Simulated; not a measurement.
# V_Na-V_Cl (+1) in a 54-atom cell of NaCl (Fm-3m)

Wanted: the geometry of V_Na-V_Cl at charge +1 in NaCl (Fm-3m), and the states that it brings. We take a cell of 54 host atoms with 1 Na and 1 Cl taken out.

Method: plane-wave PAW DFT, PBEsol; relaxation and single points of a defect supercell at fixed charge in a uniform background.

### 1. Starting point

The cell holds 52 atoms: 26 Na and 26 Cl. Cell: a = 11.883 Å, b = 11.883 Å, c = 11.883 Å, α = 60.0°, β = 60.0°, γ = 60.0°. It derives from NaCl (space group Fm-3m). Nearest the centre at fractional (0.583, 0.583, 0.417): Na32 at 3.13 Å, Na44 at 3.13 Å, Na34 at 3.13 Å, Cl31 at 3.13 Å, Na46 at 3.13 Å, Cl43 at 3.13 Å, Cl33 at 3.13 Å, Cl45 at 3.13 Å. The cell carries charge +1.

Coordinates:

```xyz
52
Lattice="0.0000 8.4029 8.4029 8.4029 0.0000 8.4029 8.4029 8.4029 0.0000" Properties=species:S:1:pos:R:3 pbc="T T T"
Na    0.0000    0.0000    0.0000
Cl    2.8010    2.8010    2.8010
Na    2.8010    2.8010    0.0000
Cl    5.6019    5.6019    2.8010
Na    5.6019    5.6019    0.0000
Cl    8.4029    8.4029    2.8010
Na    2.8010    0.0000    2.8010
Cl    5.6019    2.8010    5.6019
Na    5.6019    2.8010    2.8010
Cl    8.4029    5.6019    5.6019
Na    8.4029    5.6019    2.8010
Cl   11.2038    8.4029    5.6019
Na    5.6019    0.0000    5.6019
Cl    8.4029    2.8010    8.4029
Na    8.4029    2.8010    5.6019
Cl   11.2038    5.6019    8.4029
Na   11.2038    5.6019    5.6019
Cl   14.0048    8.4029    8.4029
Na    0.0000    2.8010    2.8010
Cl    2.8010    5.6019    5.6019
Na    2.8010    5.6019    2.8010
Cl    5.6019    8.4029    5.6019
Na    5.6019    8.4029    2.8010
Cl    8.4029   11.2038    5.6019
Na    2.8010    2.8010    5.6019
Cl    5.6019    5.6019    8.4029
Na    5.6019    5.6019    5.6019
Na    8.4029    8.4029    5.6019
Cl   11.2038   11.2038    8.4029
Na    5.6019    2.8010    8.4029
Cl    8.4029    5.6019   11.2038
Na    8.4029    5.6019    8.4029
Cl   11.2038    8.4029   11.2038
Na   11.2038    8.4029    8.4029
Cl   14.0048   11.2038   11.2038
Na    0.0000    5.6019    5.6019
Cl    2.8010    8.4029    8.4029
Na    2.8010    8.4029    5.6019
Cl    5.6019   11.2038    8.4029
Na    5.6019   11.2038    5.6019
Cl    8.4029   14.0048    8.4029
Na    2.8010    5.6019    8.4029
Cl    5.6019    8.4029   11.2038
Na    5.6019    8.4029    8.4029
Cl    8.4029   11.2038   11.2038
Na    8.4029   11.2038    8.4029
Cl   11.2038   14.0048   11.2038
Na    5.6019    5.6019   11.2038
Cl    8.4029    8.4029   14.0048
Cl   11.2038   11.2038   14.0048
Na   11.2038   11.2038   11.2038
Cl   14.0048   14.0048   14.0048
```

Known beforehand: the electronic dielectric constant, 2.56, and the static one, 6.02, from a response run on this crystal (DFPT, PBEsol) at that run's own cell.

The cell's shortest repeat is 11.9 Å.

Spin is on, and the cell's moment is fixed at 1 μB.

### 2. Geometry, PBEsol

Random displacements of about 0.05 Å break the site symmetry at the start, so that the relaxation can reach a distorted minimum if there is one. Forces are taken at one point at (¼, ¼, ¼). The cell holds 1 electron fewer than the neutral one, with a uniform background that keeps it neutral on the whole. The electron count is odd, so at least one spin is unpaired; this run locks the moment at 1 μB.

Contents of qp1_M1.relax/input.yaml:

```yaml
crystal:
  lattice:
    - [0.0, 2.80096063, 2.80096063]
    - [2.80096063, 0.0, 2.80096063]
    - [2.80096063, 2.80096063, 0.0]
  atoms:
    - { symbol: Na, position: [0.0, 0.0, 0.0] }
    - { symbol: Cl, position: [0.5, 0.5, 0.5] }
  supercell: [3, 3, 3]
  defects: [{ vacancy: 50 }, { vacancy: 27 }]
total_charge: 1
basis:
  ecutwfc: 420
  xc_grid: 2
hamiltonian:
  xc: pbesol
  pseudopotentials: { kind: paw, paw: { folder: soft_1 }, xc_functional: pbe }
kpoints:
  mp_grid: { grid: [1, 1, 1], shift: [0.25, 0.25, 0.25] }
magnetization:
  spin_polarized: true
  initial_magnetization: 1
  spin_locking: { lock_magnetization: hard }
scf:
  occupations: { method: fixed }
  max_iter: 100
output:
  forces: true
  charged_corrections:
    epsilon: 2.56
    static_epsilon: 6.02
    defect_position: [0.583333, 0.583333, 0.416667]
relax:
  f_tol: 0.02
  max_steps: 80
  random_displacement: { amplitude: 0.05, seed: 606 }
checkpoint:
  write: "../qp1_M1.relax.run"
  compress: false
  write_wavefunctions: true
  write_every: 100000
```

Command:

```
dft run input.yaml --threads 4 --pin off --max-ram 7536MiB --backend cpu --events-out ev --progress --plain --runs-dir out
```

Numbers of over 12 decimals in the logs are rounded to 6 here.

The program printed:

```text
[... repeated set-up lines and file paths are left out, and long positions are rounded to six places ...]
Engine: dft, aarch64-unknown-linux-gnu
Pseudopotentials: kind: paw
Pseudopotential: Na, paw, valence charge 9, recommended cutoff 420 eV (normal), soft_1/Na.paw
Pseudopotential: Cl, paw, valence charge 7, recommended cutoff 420 eV (normal), soft_1/Cl.paw
Functional definition: PBEsol
  exchange = pbesol_x
  correlation = pbesol_c
Crystal: 52 atoms, lattice volume = 1186.628 Å³
Basis set: ecut = 420 eV, 23289 PW (Γ), exchange–correlation on 160×160×160 points (8 copies of the dense FFT grid, shifted against one another)
Bands: 260, of which v1, the nominal top of the filled ones, is band 208 counted from 1 (207 counted from 0)
Symmetry: 1 space group operations
k-points: 1
Non-local potential: Na, projectors of the file, l = 0: 3, l = 1: 2, l = 2: 1
Non-local potential: Cl, projectors of the file, l = 0: 2, l = 1: 2, l = 2: 1
PAW form: soft (Blöchl's): semilocal exchange-correlation on the pseudo side does not see the compensation charge
PAW frozen core: Na, regenerated for the run's functional, and the local potential with it (the file was generated under x = pbe(κ = 0.804, μ = 0.219515), c = pbe(β = 0.066725))
PAW frozen core: Cl, regenerated for the run's functional, and the local potential with it (the file was generated under x = pbe(κ = 0.804, μ = 0.219515), c = pbe(β = 0.066725))
PAW one-centre angular grid: Na, 110 points (default); XC on 64 Gauss nodes
PAW one-centre angular grid: Cl, 110 points (default); XC on 64 Gauss nodes
Initial density: superposition of atomic densities (chi_scale 0.1, normalization cell, long waves kept (reshape's long-wave potential 0.25 eV rms))
Starting moments: Σ|m| = 1 μB on 52 of 52 sites
Initial wavefunctions: pseudopotential atomic-orbital guess
Functional: x = pbesol(κ = 0.804, μ = 0.123457), c = pbesol(β = 0.046)
SCF iter   1: F=—  HF=-66076.245863 eV  |F-HF|=—  |Δ(HF+E_count)|=         —  Δρ=4.05e-2 (↑3.71e-2 ↓4.05e-2)  dr2=6.22e1  dr2_m=1.86e-1  M=1.000 μB ∫|m|=1.045 μB  β_m=0.30  ethr=3.10e-3  ⟨swp⟩=5.0  Hψ=1438  notcnv=0  defer=100
preconditioner: auto → Resta (q_TF=auto, 2.290 Å⁻¹)  ε∞=2.9  [insulator: Δε(μ)=0.091 eV  Ē_g=11.183 eV  n_scr=258 (ndim 8)  ℏωp=15.5 eV  f_vac=0.016  ε∞_Penn≈2.9]
spin=Collinear: Resta preconditioning applied to the charge; magnetization (m = ρ↑ − ρ↓) channel mixes plain (no charge-response kernel on spin).
SCF iter   2: F=—  HF=-66057.657088 eV  |F-HF|=—  |Δ(HF+E_count)|=    1.86e1  Δρ=2.42e-2 (↑2.13e-2 ↓2.42e-2)  dr2=2.49e1  dr2_m=1.33e-1  M=1.000 μB ∫|m|=1.055 μB  β_m=0.49  ethr=3.10e-3  ⟨swp⟩=2.5  Hψ=926  notcnv=0  defer=101
SCF iter   3: F=—  HF=-66048.665790 eV  |F-HF|=—  |Δ(HF+E_count)|=    8.99e0  Δρ=1.51e-2 (↑5.73e-3 ↓1.51e-2)  dr2=9.30e0  dr2_m=4.27e-1  M=1.000 μB ∫|m|=1.126 μB  β_m=0.44  ethr=3.10e-3  ⟨swp⟩=3.5  Hψ=929  notcnv=0  defer=101
[...]
SCF iter   7: F=—  HF=-66046.617495 eV  |F-HF|=—  |Δ(HF+E_count)|=   1.26e-1  Δρ=6.10e-3 (↑5.28e-4 ↓6.10e-3)  dr2=1.25e0  dr2_m=9.93e-2  M=1.000 μB ∫|m|=1.089 μB  β_m=0.78  ethr=5.15e-4  ⟨swp⟩=2.0  Hψ=428  notcnv=0  defer=101
SCF iter   8: F=—  HF=-66046.601347 eV  |F-HF|=—  |Δ(HF+E_count)|=   1.61e-2  Δρ=6.24e-3 (↑3.82e-4 ↓6.24e-3)  dr2=1.21e0  dr2_m=1.04e-1  M=1.000 μB ∫|m|=1.082 μB  β_m=0.58  ethr=3.02e-4  ⟨swp⟩=2.0  Hψ=495  notcnv=0  defer=101
SCF iter   9: F=—  HF=-66046.557353 eV  |F-HF|=—  |Δ(HF+E_count)|=   4.40e-2  Δρ=5.23e-3 (↑2.53e-4 ↓5.23e-3)  dr2=8.03e-1  dr2_m=7.38e-2  M=1.000 μB ∫|m|=1.067 μB  β_m=0.64  ethr=2.91e-4  ⟨swp⟩=1.0  Hψ=491  notcnv=0  defer=96
SCF iter  10: F=—  HF=-66046.497983 eV  |F-HF|=—  |Δ(HF+E_count)|=   5.94e-2  Δρ=2.91e-3 (↑2.29e-4 ↓2.91e-3)  dr2=2.09e-1  dr2_m=2.32e-2  M=1.000 μB ∫|m|=1.056 μB  β_m=0.67  ethr=1.93e-4  ⟨swp⟩=2.0  Hψ=429  notcnv=0  defer=101
[...]
SCF iter  91: F=—  HF=-66046.484396 eV  |F-HF|=—  |Δ(HF+E_count)|=   2.68e-4  Δρ=8.02e-4 (↑4.01e-6 ↓8.02e-4)  dr2=1.38e-2  dr2_m=1.76e-3  M=1.000 μB ∫|m|=1.050 μB  β_m=0.35  ethr=7.77e-7  ⟨swp⟩=1.0  Hψ=426  notcnv=0  defer=94
SCF iter  92: F=—  HF=-66046.484461 eV  |F-HF|=—  |Δ(HF+E_count)|=   6.45e-5  Δρ=2.45e-3 (↑2.73e-6 ↓2.45e-3)  dr2=1.51e-1  dr2_m=1.63e-2  M=1.000 μB ∫|m|=1.047 μB  β_m=0.18  ethr=7.77e-7  ⟨swp⟩=1.0  Hψ=426  notcnv=0  defer=94  recentre
SCF iter  93: F=—  HF=-66046.484368 eV  |F-HF|=—  |Δ(HF+E_count)|=   9.32e-5  Δρ=6.56e-4 (↑2.04e-6 ↓6.56e-4)  dr2=9.21e-3  dr2_m=1.17e-3  M=1.000 μB ∫|m|=1.045 μB  β_m=0.09  ethr=7.77e-7  ⟨swp⟩=1.0  Hψ=426  notcnv=0  defer=94
SCF iter  94: F=—  HF=-66046.484367 eV  |F-HF|=—  |Δ(HF+E_count)|=   9.76e-7  Δρ=6.63e-4 (↑2.25e-6 ↓6.63e-4)  dr2=8.32e-3  dr2_m=1.20e-3  M=1.000 μB ∫|m|=1.049 μB  β_m=0.05  ethr=7.77e-7  ⟨swp⟩=1.0  Hψ=426  notcnv=0  defer=94
SCF iter  95: F=—  HF=-66046.484345 eV  |F-HF|=—  |Δ(HF+E_count)|=   2.13e-5  Δρ=4.63e-4 (↑1.93e-6 ↓4.63e-4)  dr2=3.15e-3  dr2_m=5.83e-4  M=1.000 μB ∫|m|=1.046 μB  β_m=0.03  ethr=7.77e-7  ⟨swp⟩=1.0  Hψ=426  notcnv=0  defer=94
SCF iter  96: F=—  HF=-66046.484336 eV  |F-HF|=—  |Δ(HF+E_count)|=   9.64e-6  Δρ=6.62e-4 (↑2.43e-6 ↓6.62e-4)  dr2=8.80e-3  dr2_m=1.19e-3  M=1.000 μB ∫|m|=1.049 μB  β_m=0.02  ethr=7.59e-7  ⟨swp⟩=1.0  Hψ=426  notcnv=0  defer=94  recentre
SCF iter  97: F=—  HF=-66046.484337 eV  |F-HF|=—  |Δ(HF+E_count)|=   1.33e-6  Δρ=6.36e-4 (↑2.76e-6 ↓6.36e-4)  dr2=7.81e-3  dr2_m=1.10e-3  M=1.000 μB ∫|m|=1.048 μB  β_m=0.00  ethr=7.59e-7  ⟨swp⟩=1.0  Hψ=426  notcnv=0  defer=94
SCF iter  98: F=—  HF=-66046.484424 eV  |F-HF|=—  |Δ(HF+E_count)|=   8.71e-5  Δρ=3.72e-3 (↑5.33e-6 ↓3.72e-3)  dr2=2.94e-1  dr2_m=3.76e-2  M=1.000 μB ∫|m|=1.053 μB  β_m=0.01  ethr=7.59e-7  ⟨swp⟩=1.0  Hψ=954  notcnv=0  recentre
SCF iter  99: F=—  HF=-66046.484663 eV  |F-HF|=—  |Δ(HF+E_count)|=   2.39e-4  Δρ=3.49e-3 (↑4.34e-6 ↓3.49e-3)  dr2=2.20e-1  dr2_m=3.32e-2  M=1.000 μB ∫|m|=1.051 μB  β_m=0.00  ethr=7.59e-7  ⟨swp⟩=1.0  Hψ=954  notcnv=0
SCF iter 100: F=—  HF=-66046.484343 eV  |F-HF|=—  |Δ(HF+E_count)|=   3.20e-4  Δρ=5.94e-4 (↑3.42e-6 ↓5.94e-4)  dr2=6.41e-3  dr2_m=9.65e-4  M=1.000 μB ∫|m|=1.048 μB  β_m=0.00  ethr=7.59e-7  ⟨swp⟩=1.0  Hψ=954  notcnv=0
Error: did not converge after 100 iterations: dr2 = 6.41e-3 (threshold 1.00e-5), under the density mixer `msr1`, which `scf.mixing.algorithm: auto` chose by the deck's other keys (a typed `msr1` with `scf.mixing.negative_modes: turned` turns such directions [...]
```

It took 3 min on 4 threads of Arm Neoverse V2, shared host; peak memory 2.8 GiB.

Residual by cycle:

cycle, log10 residual and a bar from the least value:
```
        1        1.8 ##############################
       10       -0.7 ###########
       19       -1.0 #########
       28       -0.5 #############
       37       -1.8 ###
       46       -0.4 #############
       55       -0.6 ############
       64       -1.1 ########
       73       -1.7 ####
       82       -1.7 ####
       91       -1.9 ###
      100       -2.2
```

The run stopped without converging, so none of its numbers is a property of the system.

After 100 cycles the residual stands at 0.0064, against 0.028 at cycle 51 and a least value of 0.0031. The cap of 100 cycles in the input ended the loop.

The program's message: “Error: did not converge after 100 iterations: dr2 = 6.41e-3 (threshold 1.00e-5), under the density mixer `msr1`, which `scf.mixing.algorithm: auto` chose by the deck's other keys (a typed `msr1` with …”

### 3. Geometry

Random displacements of about 0.05 Å break the site symmetry at the start, so that the relaxation can reach a distorted minimum if there is one. Forces are taken at one point at (¼, ¼, ¼). The cell holds 1 electron fewer than the neutral one, with a uniform background that keeps it neutral on the whole. The electron count is odd, so at least one spin is unpaired; this run locks the moment at 1 μB.

Run again with a Fermi–Dirac width of 0.01 eV in place of fixed occupations.

qp1_M1.relax_smeared/input.yaml, as its differences from qp1_M1.relax/input.yaml of step 2:

```diff
@@ -24,3 +24,3 @@
 scf:
-  occupations: { method: fixed }
+  occupations: { method: fermi_dirac, width: 0.01 }
   max_iter: 100
@@ -37,3 +37,3 @@
 checkpoint:
-  write: "../qp1_M1.relax.run"
+  write: "../qp1_M1.relax_smeared.run"
   compress: false
```

The program printed:

```text
[...]
Crystal: 52 atoms, lattice volume = 1186.628 Å³
Basis set: ecut = 420 eV, 23289 PW (Γ), exchange–correlation on 160×160×160 points (8 copies of the dense FFT grid, shifted against one another)
Bands: 260, of which v1, the nominal top of the filled ones, is band 208 counted from 1 (207 counted from 0)
Symmetry: 1 space group operations
k-points: 1
[...]
Starting moments: Σ|m| = 1 μB on 52 of 52 sites
[...]
SCF iter   1: F=—  HF=-66076.247232 eV  |F-HF|=—  |Δ(HF+E_count)|=         —  Δρ=4.05e-2 (↑3.71e-2 ↓4.05e-2)  dr2=6.22e1  dr2_m=1.83e-1  M=1.000 μB ∫|m|=1.044 μB  β_m=0.30  ethr=3.10e-3  ⟨swp⟩=6.0  Hψ=1906  notcnv=0  defer=72
[...]
SCF iter  23: F=-66046.499845 eV  HF=-66046.499845 eV  |F-HF|=6.66e-8  |Δ(HF+E_count)|=   1.66e-7  Δρ=2.04e-6 (↑1.27e-6 ↓2.04e-6)  dr2=1.24e-7  dr2_m=9.82e-9  M=1.000 μB ∫|m|=1.032 μB  ethr=1.60e-9  ⟨swp⟩=3.0  Hψ=894  notcnv=0
SCF 1 converged in 23 iterations: F = -66046.499845 eV  dr2 = 1.24e-7
[...]
relax step   1: F+E_penalty+E_count = -66046.49984526 eV  Δ(F+E_penalty+E_count) = +0.000e0 eV  max|allowed force component| = 5.291e-1 eV/Å  Δτ_max = 0.0000 Å  (23 SCF iters, dr2 threshold 1.00e-5 eV, accepted)
[... the SCF cycles and remarks between the steps are left out from here to the last step ...]
relax step   2: F+E_penalty+E_count = -66046.92683978 eV  Δ(F+E_penalty+E_count) = -4.270e-1 eV  max|allowed force component| = 1.072e-1 eV/Å  Δτ_max = 0.1993 Å  (17 SCF iters, dr2 threshold 1.75e-5 eV, accepted)
relax step   3: F+E_penalty+E_count = -66046.97895311 eV  Δ(F+E_penalty+E_count) = -5.211e-2 eV  max|allowed force component| = 4.664e-2 eV/Å  Δτ_max = 0.0870 Å  (20 SCF iters, dr2 threshold 7.18e-7 eV, accepted)
relax step   4: F+E_penalty+E_count = -66046.98342209 eV  Δ(F+E_penalty+E_count) = -4.469e-3 eV  max|allowed force component| = 2.007e-2 eV/Å  Δτ_max = 0.0399 Å  (17 SCF iters, accepted)
SCF iter   1: F=—  HF=-66046.983805 eV  |F-HF|=—  |Δ(HF+E_count)|=         —  Δρ=3.18e-4 (↑2.24e-4 ↓3.18e-4)  dr2=3.17e-3  dr2_m=1.06e-4  M=1.000 μB ∫|m|=1.034 μB  β_m=0.30  ethr=1.30e-5  ⟨swp⟩=6.0  Hψ=1031  notcnv=0  defer=94
[...]
SCF iter  15: F=-66046.983778 eV  HF=-66046.983778 eV  |F-HF|=1.69e-9  |Δ(HF+E_count)|=   2.53e-9  Δρ=2.67e-7 (↑1.61e-7 ↓2.67e-7)  dr2=7.21e-9  dr2_m=1.24e-10  M=1.000 μB ∫|m|=1.034 μB  ethr=1.16e-11  ⟨swp⟩=2.0  Hψ=1102  notcnv=0
SCF 5 converged in 15 iterations: F = -66046.983778 eV  dr2 = 7.21e-9
relax step   5: F+E_penalty+E_count = -66046.98377799 eV  Δ(F+E_penalty+E_count) = -3.559e-4 eV  max|allowed force component| = 7.420e-3 eV/Å  Δτ_max = 0.0085 Å  (15 SCF iters, accepted)
NSCF: frozen V_eff on 1 k-points
the band table was solved once a step of the walk had ended and its energy, with any forces and stress, was formed, with the checks that follow a solve (2298 applications of the Hamiltonian). They found nothing against the state; [...]
SCF converged after 15 iterations
Stability checked in part: among states of this total moment the steps that led to this state did not find it unstable. No probe was made; neither looks for a lower state of another moment (fixed_total_moment; see scf.lower_state_search)
Magnetization: 1.0000 μB (208.0000 up, 207.0000 down)
Absolute magnetization: 1.0347 μB (∫|ρ↑−ρ↓|, with the PAW one-centre terms)
[...]
Per-site moments (μB) at R_I (Å): [(0.000787884, 1.126782), (0.040130, 1.153271), (-2.816892963901745e-5, 1.152273), [... 49 left out ...]
Free energy (F): -66046.983778 eV
[...]
Internal energy: -66046.967703 eV  (E = F + TS)
E sigma→0 (E₀):  -66046.975741 eV
Entropy (-TS):   -0.016075 eV (-0.309 meV/atom)
Fermi energy:    0.881102 (↑ 3.358297, ↓ 0.881082) eV
[...]
--- Forces (eV/Å), atoms counted from 1 ---
  atom   1  Na     0.00022154     0.00068366    -0.00282801
  atom   2  Cl    -0.00115456    -0.00129321     0.00048219
  [... 23 atoms left out ...]
  atom  26  Cl    -0.00012462    -0.00019122     0.00103195
  [... 4 atoms left out ...]
  atom  31  Cl     0.00015087    -0.00050775     0.00058787
  atom  32  Na    -0.00043133    -0.00126672    -0.00048563
  atom  33  Cl     0.00044086     0.00019331     0.00033227
  atom  34  Na     0.00006509    -0.00061487    -0.00022511
  [... 8 atoms left out ...]
  atom  43  Cl    -0.00097993     0.00021795     0.00065038
  atom  44  Na    -0.00042100    -0.00068200    -0.00069162
  atom  45  Cl     0.00033019     0.00084347     0.00012482
  atom  46  Na    -0.00012262     0.00081997     0.00025147
  [... 1 atom left out ...]
  atom  48  Na    -0.00037875    -0.00041025    -0.00148714
  [... 4 atoms left out ...]
  max |Σ_I F_I| component: 1.18e-5 eV/Å
--- Charged-cell corrections in eV (Makov–Payne, q = +1.000 e, ε = 6.020) ---
  F (periodic)     = -66046.983778  (uncorrected; the corrections below are reported, never added to it)
  E_corr1          = +0.326282  (monopole, q²α_M/2εL)
  F Makov-Payne    = -66046.657496  (F + E_corr1; no measured alignment; for a localised charge, not one spread in a band: unchecked)
  no potential alignment in this run, which stands beside a crystal: run the host's input off dft write-host-input, and read the two finished runs by dft place-levels (neither reads a slab, a wire or a sheet, whose cell leaves a vacuum)
--- Band table (eV) ---
[...]
--- Relaxed structure (5 steps of the walk, 5 accepted, 0 SCFs on fresh bases) ---
  F+E_penalty+E_count = -66046.98377799 eV   max|allowed force component| = 7.420e-3 eV/Å
  atoms:
    - { symbol: Na, position: [-0.001937, -0.000918, 0.001799] }
    - { symbol: Cl, position: [0.166163, 0.167155, 0.166443] }
    [... 23 atoms left out ...]
    - { symbol: Cl, position: [0.499601, 0.500597, 0.171223] }
    [... 4 atoms left out ...]
    - { symbol: Cl, position: [0.491186, 0.837742, 0.162925] }
    - { symbol: Na, position: [0.322839, 0.681850, 0.318517] }
    - { symbol: Cl, position: [0.491959, 0.837387, 0.507473] }
    - { symbol: Na, position: [0.322524, 0.681308, 0.676255] }
    [... 8 atoms left out ...]
    - { symbol: Cl, position: [0.836712, 0.492200, 0.162959] }
    - { symbol: Na, position: [0.680882, 0.323818, 0.318494] }
    - { symbol: Cl, position: [0.836375, 0.492944, 0.507474] }
    - { symbol: Na, position: [0.680276, 0.323524, 0.676237] }
    [... 1 atom left out ...]
    - { symbol: Na, position: [0.666816, 0.667814, 0.001870] }
    [... 4 atoms left out ...]
```

Elapsed: 3.7 min, on 4 threads; peak memory 3.2 GiB; 15 min of CPU time.

The steps of the relaxation:

| step | energy less that of the first step (eV) | largest force component (eV/Å) |
| --- | --- | --- |
| 1 | 0.0000 | 0.5291 |
| 2 | -0.4270 | 0.1072 |
| 3 | -0.4791 | 0.0466 |
| 4 | -0.4836 | 0.0201 |
| 5 | -0.4839 | 0.0074 |

The atoms that moved most (Å, from the sites as typed, ahead of the random displacement, the mean shift of all atoms taken out):

| atom | dx | dy | dz | length |
| --- | --- | --- | --- | --- |
| Na44 | -0.206 | 0.002 | 0.044 | 0.211 |
| Na32 | 0.002 | -0.206 | 0.044 | 0.210 |
| Na28 | 0.002 | 0.002 | -0.208 | 0.208 |
| Na34 | 0.202 | -0.003 | 0.037 | 0.205 |
| Na46 | -0.004 | 0.202 | 0.037 | 0.205 |
| Cl31 | 0.004 | -0.099 | -0.032 | 0.104 |
| Cl43 | -0.098 | 0.004 | -0.032 | 0.103 |
| Cl10 | 0.000 | 0.062 | 0.080 | 0.102 |

The largest force component ends at 0.0074 eV/Å, within the tolerance of 0.02 eV/Å. The energy fell by 0.48 eV, counted from the randomly displaced start.

The atoms nearest to the centre after the run:

| atom | distance (Å) |
| --- | --- |
| Cl45 | 3.196 |
| Cl43 | 3.202 |
| Cl33 | 3.204 |
| Cl31 | 3.210 |
| Na46 | 3.294 |
| Na44 | 3.299 |
| Na34 | 3.301 |
| Na32 | 3.307 |

[end of part 1 of 2]

[Logs are printed without paths, hosts, clocks, repeated set-up lines and the standing remarks that a program may print on its own settings, such as how far it seeks lower states.]

[Hosts, paths, dates, database ids (printed as entryN), source tags and the programs' standing remarks are cut or masked in the printed files.]

[A defect's name tells the site on which it was built; relaxed atoms can leave that site.]

[For some hosts the program warned that the k-mesh of the response run may be too coarse for force constants and the static dielectric constant; such warnings are not shown here.]
